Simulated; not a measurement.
# V_O (site 2) in B2O3 (Cmc2_1), charge −1, part 2 of 3

Aim: the structure, spin and electronic states of V_O (site 2) in B2O3 (Cmc2_1) with charge −1. The model is a cell of 80 host atoms with 1 O taken out.

Plane-wave PAW DFT, PBEsol and LDA; relaxation and single points of a defect supercell at fixed charge in a uniform background.

So far. Step 2 (Relaxing the atoms, PBEsol): Among the atoms that came to bonding distance: B61–B72 1.81 Å (from 2.54).

**3. Single point on the relaxed structure**

Level of this step: plane-wave PAW DFT, PBEsol; single point of a charged defect supercell on the structure relaxed with PBEsol.

This run also reports how far each state near the gap is spread, and the spin density at the nuclei.

Input file qm1_M1.point/input.yaml:

```yaml
crystal:
  checkpoint: "../qm1_M1.relax.run"
  host: checkpoint
total_charge: -1
basis:
  ecutwfc: 420
  xc_grid: 2
hamiltonian:
  xc: pbesol
kpoints:
  mp_grid: { grid: [1, 1, 1], shift: [0.25, 0.25, 0.25] }
magnetization:
  spin_polarized: true
  initial_magnetization: 1
  spin_locking: { lock_magnetization: hard }
scf:
  occupations: { method: fixed }
  max_iter: 80
output:
  forces: true
  eigenvalues: true
  charged_corrections:
    epsilon: [3.12, 2.97, 3.02]
    static_epsilon: [6.32, 6.24, 6.26]
    defect_position: [0.539439, 0.669738, 0.459207]
  eigenstates: { localisation: true }
  populations: true
  efg: {}
  band_densities: [{ bands: [v1, v1] }, { bands: [c1, c1] }]
  write_density: true
  write_potential: true
  volumetric_format: npy
checkpoint:
  read: "../qm1_M1.relax.run"
  write: "../qm1_M1.point.run"
  compress: false
  write_wavefunctions: false
  write_every: 100000
```

Started as:

```bash
$ dft run input.yaml --threads 2 --pin off --max-ram 3768MiB --backend cpu --events-out ev --progress --plain --runs-dir out
```

Numbers of over 12 decimals in the logs are rounded to 6 here.

The program printed:

```text
[...]
crystal.checkpoint: the structure is that of <dir>, a `relax` run, at its step 14: its result, under pbesol at a charge of -1 e; 79 atoms read, 0 with a starting moment; crystal.structure_sha256 for this input is
[...]
Crystal: 79 atoms, lattice volume = 598.497 Å³
Basis set: ecut = 420 eV, 11727 PW (Γ), exchange–correlation on 128×128×120 points (8 copies of the dense FFT grid, shifted against one another)
Bands: 269, of which v1, the nominal top of the filled ones, is band 190 counted from 1 (189 counted from 0)
Symmetry: 1 space group operations
[...]
k-points: 1
[...]
Stability of the state it starts from, as read at its close in the collinear treatment: not read negative (Ritz values of 1 − χ₀K, real part plus size of imaginary part, from 1.1 to 1.5, by its mixing steps under no symmetry); [...]
Starting moments: Σ|m| = 1 μB on 79 of 79 sites; this step starts from the density that it was given
[...]
SCF iter   1: F=—  HF=-31303.565607 eV  |F-HF|=—  |Δ(HF+E_count)|=         —  Δρ=5.05e-7 (↑4.93e-7 ↓5.05e-7)  dr2=3.89e-9  dr2_m=1.46e-10  M=1.000 μB ∫|m|=1.051 μB  β_m=0.30  ethr=3.23e-12  ⟨swp⟩=4.0  Hψ=1268  notcnv=0
[...]
SCF iter   2: F=-31303.565607 eV  HF=-31303.565607 eV  |F-HF|=5.17e-10  |Δ(HF+E_count)|=  1.82e-11  Δρ=2.99e-7 (↑2.99e-7 ↓2.92e-7)  dr2=1.41e-9  dr2_m=8.68e-11  M=1.000 μB ∫|m|=1.051 μB  ethr=1.03e-12  ⟨swp⟩=6.5  Hψ=2156  notcnv=0
SCF 1 converged in 2 iterations: F = -31303.565607 eV  dr2 = 1.41e-9
[...]
SCF converged after 2 iterations
[...]
Magnetization: 1.0000 μB (190.0000 up, 189.0000 down)
Absolute magnetization: 1.0535 μB (∫|ρ↑−ρ↓|, with the PAW one-centre terms)
[...]
Per-site moments (μB) at R_I (Å): [(5.709192977189176e-5, 0.574291), (3.4321819610325314e-5, 0.567804), (0.000144066, 0.571818), [... 76 left out ...]
Free energy (F): -31303.565607 eV
[...]
Internal energy: -31303.565607 eV  (E = F + TS)
E sigma→0 (E₀):  -31303.565607 eV
Fermi energy:    9.356633 (↑ 9.356633, ↓ 6.364967) eV
[...]
--- Forces (eV/Å), atoms counted from 1 ---
  atom   1  B      0.00071551    -0.00094379     0.00044694
  atom   2  B     -0.00075001     0.00005792     0.00050252
  [... 22 atoms left out ...]
  atom  25  O      0.00149800     0.00115427    -0.00174676
  [... 1 atom left out ...]
  atom  27  O      0.00160397     0.00170300    -0.00207453
  [... 1 atom left out ...]
  atom  29  O      0.00016489     0.00108763    -0.00004209
  [... 2 atoms left out ...]
  atom  32  B      0.00426797     0.00355753    -0.00053412
  [... 4 atoms left out ...]
  atom  37  O      0.00032042    -0.00006024    -0.00173631
  [... 11 atoms left out ...]
  atom  49  O      0.00118645    -0.00147756     0.00015039
  [... 6 atoms left out ...]
  atom  56  O      0.00314362    -0.00004801     0.00233523
  [... 4 atoms left out ...]
  atom  61  B     -0.00121318     0.00466725    -0.00866805
  [... 10 atoms left out ...]
  atom  72  B     -0.00225652    -0.00842504     0.00742896
  [... 2 atoms left out ...]
  atom  75  O     -0.00483686    -0.00025034     0.00090566
  [... 4 atoms left out ...]
  max |Σ_I F_I| component: 1.09e-5 eV/Å
--- PAW observables at the nuclei: V_zz in 10²¹ V/m², potentials from the cell's mean, atoms counted from 1 ---
  [... 48 lines on atoms farther from the defect left out ...]
  atom  25  O  V_zz =   +11.082938   η = 0.1678   by run symmetry: allowed
            electrostatic potential = -621.723247 V   contact ρ = 2139.734062 e/Å³   contact ρ_s (e/Å³): all electrons +0.009371, valence +0.039887
  [... 2 lines on atoms farther from the defect left out ...]
  atom  27  O  V_zz =   -13.404609   η = 0.0542   by run symmetry: allowed
[...]
atom  29  O  V_zz =   -13.550343   η = 0.0793   by run symmetry: allowed
[...]
atom  32  B  V_zz =    -1.199118   η = 0.8527   by run symmetry: allowed
[...]
atom  37  O  V_zz =   -12.645812   η = 0.1513   by run symmetry: allowed
[...]
atom  49  O  V_zz =   -13.659350   η = 0.3206   by run symmetry: allowed
[...]
atom  56  O  V_zz =   +11.985148   η = 0.2097   by run symmetry: allowed
[...]
atom  61  B  V_zz =    -1.776818   η = 0.7300   by run symmetry: allowed
[...]
atom  72  B  V_zz =    +1.509120   η = 0.8794   by run symmetry: allowed
[...]
atom  75  O  V_zz =   +12.144080   η = 0.1647   by run symmetry: allowed
[...]
F Makov-Payne    = n/a  (the rows are of the electrons' constant alone; dft place-levels tells what screens the charge)
[...]
--- Band table (eV) ---
[...]
--- Löwdin populations: 79 sites ---
  site symbol       q [e]    m [muB]
     0      B      2.4159     0.0005
     1      B      2.4172     0.0005
  [... 22 atoms left out ...]
    24      O      6.3960     0.0174
  [... 1 atom left out ...]
    26      O      6.3092    -0.0022
  [... 1 atom left out ...]
    28      O      6.3094     0.0041
  [... 2 atoms left out ...]
    31      B      2.5886     0.2965
  [... 4 atoms left out ...]
    36      O      6.2980     0.0107
  [... 11 atoms left out ...]
    48      O      6.3116    -0.0011
  [... 6 atoms left out ...]
    55      O      6.3698     0.0412
  [... 4 atoms left out ...]
    60      B      2.6263     0.1606
  [... 10 atoms left out ...]
    71      B      2.7505     0.2766
  [... 2 atoms left out ...]
    74      O      6.3918     0.0148
  [... 4 atoms left out ...]
  spilling = 0.007317 (of n_electrons = 379.000000)
--- Band densities, each state counted as filled ---
  window                                       electrons  max residual (eV)  cut levels
  bands: [v1, v1]                    1.000000 + 1.000000             1.1e-5           0
  bands: [c1, c1]                    1.000000 + 1.000000             6.3e-5           0
```

The job ended after 36 s (2 threads of Arm Neoverse V2, shared host; peak memory 1.7 GiB).

States next to the filling edge at the first k-point, on the run's own zero (eigenstates.tsv). The participation number counts the atoms that a state is spread over, of 79; bands count from 0.

```csv
spin,band,energy (eV),occupation,participation,largest share on,share
down,183,5.459,1.00,32.9,O35,0.07
down,184,5.490,1.00,24.5,O35,0.12
down,185,5.530,1.00,32.2,O35,0.07
down,186,5.611,1.00,13.3,O56,0.20
down,187,5.854,1.00,7.4,O79,0.30
down,188,6.365,1.00,10.3,O56,0.18
down,189,10.324,0.00,6.5,B72,0.26
down,190,13.719,0.00,12.5,B72,0.24
down,191,14.048,0.00,16.9,B61,0.13
down,192,14.401,0.00,60.1,B72,0.04
down,193,14.478,0.00,61.4,O8,0.03
up,184,5.464,1.00,25.6,O35,0.11
up,185,5.514,1.00,30.7,O35,0.09
up,186,5.585,1.00,14.1,O56,0.17
up,187,5.800,1.00,8.8,O79,0.28
up,188,6.091,1.00,10.8,O56,0.22
up,189,9.357,1.00,6.9,B72,0.24
up,190,13.530,0.00,10.9,B72,0.26
up,191,13.754,0.00,11.0,B72,0.20
up,192,14.243,0.00,31.0,B72,0.10
up,193,14.454,0.00,65.4,O8,0.03
up,194,14.524,0.00,55.9,B64,0.05
```

Under PBEsol at one point at (¼, ¼, ¼), the highest filled state is spin up, spread over 7 of 79 atoms, and the lowest empty one, 0.97 eV above it, is spin down, spread over 6 of 79 atoms.

Valence electrons by atom (Löwdin), nearest atoms first, with the excess over far atoms of the same element, which can also hold differences between inequivalent host sites (the log counts sites from 0):

```csv
atom,distance from the centre (Å),electrons,excess
B72,0.97,2.750,0.334
B61,1.44,2.626,0.210
B32,1.44,2.589,0.173
O56,2.19,6.370,0.029
O29,2.27,6.309,-0.031
O49,2.31,6.312,-0.029
O27,2.35,6.309,-0.031
O75,2.36,6.392,0.051
```

The largest moments in the atoms' spheres: B32 0.08, B72 0.08, B61 0.06, O79 0.05, O56 0.02, O69 0.02 μB.

Contact couplings A = (2/3) μ0 ge μB gN μN ρs / (2S h), for each element's most abundant magnetic isotope:

```csv
atom,isotope,distance from the centre (Å),contact spin density (e/Å³),A (MHz)
B32,11B,1.44,1.18,250.5
B61,11B,1.44,0.910,193.3
O79,17O,2.51,0.676,-60.7
O69,17O,2.49,0.531,-47.7
O75,17O,2.36,0.317,-28.5
B72,11B,0.97,-0.109,-23.2
O37,17O,2.49,0.252,-22.7
B63,11B,3.81,0.0509,10.8
B53,11B,3.74,0.0505,10.7
O56,17O,2.19,0.112,-10.1
```

Spin density in the ab plane at fractional z = 0.459, through the centre, with atoms of O and B within 0.45 Å of it.

Values in units of 1e-2 e/Å³, 13 rows by 16 columns, each cell a mean:
```
 0.0  0.0  0.0  0.0  0.1  1.0  0.0  0.0  0.0  0.3  0.3  0.0  0.0  0.0  0.0  0.0
 0.0  0.0  0.0  0.0  0.1  0.7  0.1  0.3  0.2  0.2  1.4  0.3  0.0  0.0  0.0  0.0
 0.0  0.0  0.0  0.0  0.0  0.0  0.2  2.6  5.0  1.8  0.9  0.6  0.1  0.0  0.0  0.0
 0.0  0.0  0.0  0.0  0.0  0.0  0.0  0.6  3.3  3.5  0.9  0.0  0.0  0.0  0.0  0.0
 0.0  0.0  0.0  0.0  0.0  0.0 -0.1 -0.3 -0.5  0.0  0.3  0.1  0.0  0.0  0.0  0.0
 0.0  0.0  0.0  0.0  0.0  0.0  0.0  0.0  0.7  5.7  4.2  0.3 -0.1  0.0  0.0  0.0
 0.0  0.0  0.0  0.0  0.0  0.3  0.1  0.0  0.2  1.7  3.4  0.8 -0.8  0.0  0.1  0.0
 0.0  0.0  0.0  0.0  0.0  0.1  0.1  0.1  0.9  6.3  2.1  0.0  0.0  0.0 -0.1  0.0
 0.0  0.0  0.0  0.0  0.0  0.0  0.0  0.1  0.2  0.7  0.8  0.1  0.0  0.0  0.0  0.0
 0.0  0.0  0.0  0.0  0.0  0.0  0.0  0.0  0.0  0.0  0.0  0.0  0.0  0.0  0.0  0.0
 0.0  0.1  0.0  0.0  0.0  0.0  0.0  0.0  0.1  0.0  0.0  0.0  0.0  0.0  0.0  0.0
 0.0  0.0  0.0  0.0  0.1  0.0  0.0  0.0  0.0  0.1  0.0  0.0  0.0  0.0  0.0  0.0
 0.0  0.0  0.0  0.1  0.3  0.3  0.0  0.0  0.1  0.3  0.2  0.0  0.0  0.0  0.0  0.0
```
Columns run along a (9.1 Å), rows up along b (9.1 Å). Atoms in or near the plane, at fractional coordinates: O at (0.04, 0.17), O at (0.32, 0.46), O at (0.11, 0.38), O at (0.04, 0.67), O at (0.34, 0.94), O at (0.12, 0.88), O at (0.54, 0.17), O at (0.82, 0.47), O at (0.60, 0.41), O at (0.83, 0.96), B at (0.62, 0.55), O at (0.62, 0.88).

Valence density in the ab plane at fractional z = 0.459, through the centre, with atoms of O and B within 0.45 Å of it. It is the smooth field of the valence electrons, not physical close to the nuclei.

Ten even steps from '0' (0.0 e/Å³) to '9' (6.8 e/Å³), each cell a mean:
```
0011002695100011001499300
0133101498200123200158410
0256300134200136510012210
0125310001100014520000000
0001100000000001110000000
2100000000000000000000001
6410000000000000000000003
9940000000000000000000003
4751000000000000000000001
1221000000000011000000000
0000001100000000001210000
0000012541000011002574000
0111002895100132101598200
0243101486200255200156310
0266200123100136310011110
0134300000000012200000000
0001100000000000000000000
2100000000001200000000001
5410000000014631000000002
8951000000004983000000002
4751000000001574100000000
0221000000000122100000000
0000000000000000000110000
0000001331000000001363000
```
Columns run along a (9.1 Å), rows up along b (9.1 Å). Atoms in or near the plane, at fractional coordinates: O at (0.04, 0.17), O at (0.32, 0.46), O at (0.11, 0.38), O at (0.04, 0.67), O at (0.34, 0.94), O at (0.12, 0.88), O at (0.54, 0.17), O at (0.82, 0.47), O at (0.60, 0.41), O at (0.83, 0.96), B at (0.62, 0.55), O at (0.62, 0.88).

Electrostatic potential energy in the ab plane at fractional z = 0.459, through the centre, with atoms of O and B within 0.45 Å of it. With pseudopotentials it is smooth inside the atoms' cores, unlike the true potential.

Values in eV, 13 rows by 16 columns, each cell a mean:
```
  7  -5  -5  -2 -17 -37 -16   9   9  -4  -6  -2 -16 -37 -18   7
 -3 -20 -24   4   7  -9 -12   2   2 -18 -25   3   9  -2  -6  -5
 -7   3   0   9  13  12  10   5  -2   3  -1   9  13  12   9   0
-28  -5  11  13  13  13  12  11   9   9  11  13  13  13  11  -7
-29 -29   6  11  13  13  13  11   6  -3   4  11  13  13  13   4
  6  -4  -2   5   5   9  12  11   3 -31 -31  -1   0   6  12  12
  9   2  -9  -5 -26 -29   0  10   5 -13 -19  -5 -27 -32  -1  10
  1 -23 -14   4  -4 -27 -16  -1  -3 -28 -15   8   2 -20 -11   0
 -7  -8 -15   7  12  10   6  -5  -8  -2  -2  11  13  11   6  -8
-10   5  11  13  13  13  11   1 -12   3  11  13  13  13  11   0
-36 -23   9  13  13  13  12   0 -35 -26   7  12  13  13  12  -3
 -7 -20   2  10  12  12  13  11  -5 -19   1   9  11  12  12  11
 10   3  -7  -1  -4  -2  10  12  10   3  -9  -1 -12 -11   8  11
```
Columns run along a (9.1 Å; values clipped at the 3rd and 97th percentile), rows up along b (9.1 Å). Atoms in or near the plane, at fractional coordinates: O at (0.04, 0.17), O at (0.32, 0.46), O at (0.11, 0.38), O at (0.04, 0.67), O at (0.34, 0.94), O at (0.12, 0.88), O at (0.54, 0.17), O at (0.82, 0.47), O at (0.60, 0.41), O at (0.83, 0.96), B at (0.62, 0.55), O at (0.62, 0.88).

**4. Single point, LDA**

LDA on the same structure is run to see how far the result rests on the functional, though not on the errors that semilocal functionals share.

Input file qm1_M1.lda/input.yaml:

```yaml
crystal:
  checkpoint: "../qm1_M1.relax.run"
  host: checkpoint
total_charge: -1
basis:
  ecutwfc: 420
  xc_grid: 2
hamiltonian:
  xc: lda
kpoints:
  mp_grid: { grid: [1, 1, 1], shift: [0.25, 0.25, 0.25] }
magnetization:
  spin_polarized: true
  initial_magnetization: 1
  spin_locking: { lock_magnetization: hard }
scf:
  occupations: { method: fermi_dirac, width: 0.01 }
  max_iter: 80
output:
  forces: true
  eigenvalues: true
  charged_corrections:
    epsilon: [3.12, 2.97, 3.02]
    static_epsilon: [6.32, 6.24, 6.26]
    defect_position: [0.539439, 0.669738, 0.459207]
checkpoint:
  write: "../qm1_M1.lda.run"
  compress: false
  write_wavefunctions: false
  write_every: 100000
```

The program printed:

```text
[...]
Crystal: 79 atoms, lattice volume = 598.497 Å³
Basis set: ecut = 420 eV, 11727 PW (Γ), exchange–correlation on 128×128×120 points (8 copies of the dense FFT grid, shifted against one another)
Bands: 269, of which v1, the nominal top of the filled ones, is band 190 counted from 1 (189 counted from 0)
Symmetry: 1 space group operations
[...]
k-points: 1
[...]
Starting moments: Σ|m| = 1 μB on 79 of 79 sites
[...]
SCF iter   1: F=—  HF=-30976.394449 eV  |F-HF|=—  |Δ(HF+E_count)|=         —  Δρ=6.09e-2 (↑6.09e-2 ↓6.08e-2)  dr2=6.80e1  dr2_m=1.69e-1  M=1.000 μB ∫|m|=1.018 μB  β_m=0.30  ethr=3.10e-3  ⟨swp⟩=6.0  Hψ=2064  notcnv=0  defer=84
[...]
atom   1  B     -0.01817256     0.02560072    -0.00810145
  atom   2  B      0.02728728    -0.02876085    -0.02103404
  [... 22 atoms left out ...]
  atom  25  O     -0.02724967    -0.25389936     0.12634031
  [... 1 atom left out ...]
  atom  27  O     -0.03144543     0.09396890    -0.07110117
  [... 1 atom left out ...]
  atom  29  O     -0.02257269     0.00274378    -0.05690879
  [... 2 atoms left out ...]
  atom  32  B      0.17390859     0.12596439     0.06698677
  [... 4 atoms left out ...]
  atom  37  O     -0.05541663     0.04882066    -0.07565411
  [... 11 atoms left out ...]
  atom  49  O     -0.01000487    -0.05908703    -0.14629089
  [... 6 atoms left out ...]
  atom  56  O     -0.04027986     0.23631538     0.04366218
  [... 4 atoms left out ...]
  atom  61  B     -0.07728495     0.00769662    -0.21426164
  [... 10 atoms left out ...]
  atom  72  B     -0.13113297    -0.23820582    -0.00629884
  [... 2 atoms left out ...]
  atom  75  O      0.00198238     0.21301691     0.15409858
  [... 4 atoms left out ...]
  max |Σ_I F_I| component: 5.14e-5 eV/Å
[...]
--- Band table (eV) ---
[...]
[key lines of the parts left out:]
SCF converged after 10 iterations
Magnetization: 1.0000 μB (190.0000 up, 189.0000 down)
Free energy (F): -30953.468073 eV
Fermi energy:    9.590983 (↑ 11.239407, ↓ 8.059831) eV
```

Wall time 42 s (2 threads); peak memory 1.8 GiB.

Under LDA at one point at (¼, ¼, ¼) the largest force component on this structure is 0.25 eV/Å, so it isn't at rest in these settings. Filled and empty levels lie 0.76 eV apart, against 0.97 eV under PBEsol at the same k-points.

The largest moments in the atoms' spheres: B72 0.08, B32 0.08, B61 0.06, O79 0.05, O56 0.02, O69 0.02 μB.

(Part 2 of 3 ends here.)

[Logs are printed without paths, hosts, clocks, repeated set-up lines and the standing remarks that a program may print on its own settings, such as how far it seeks lower states.]

[Hosts, paths, dates, database ids (printed as entryN), source tags and the programs' standing remarks are cut or masked in the printed files.]

[A defect's name tells the site on which it was built; relaxed atoms can leave that site.]

[For some hosts the program warned that the k-mesh of the response run may be too coarse for force constants and the static dielectric constant; such warnings are not shown here.]
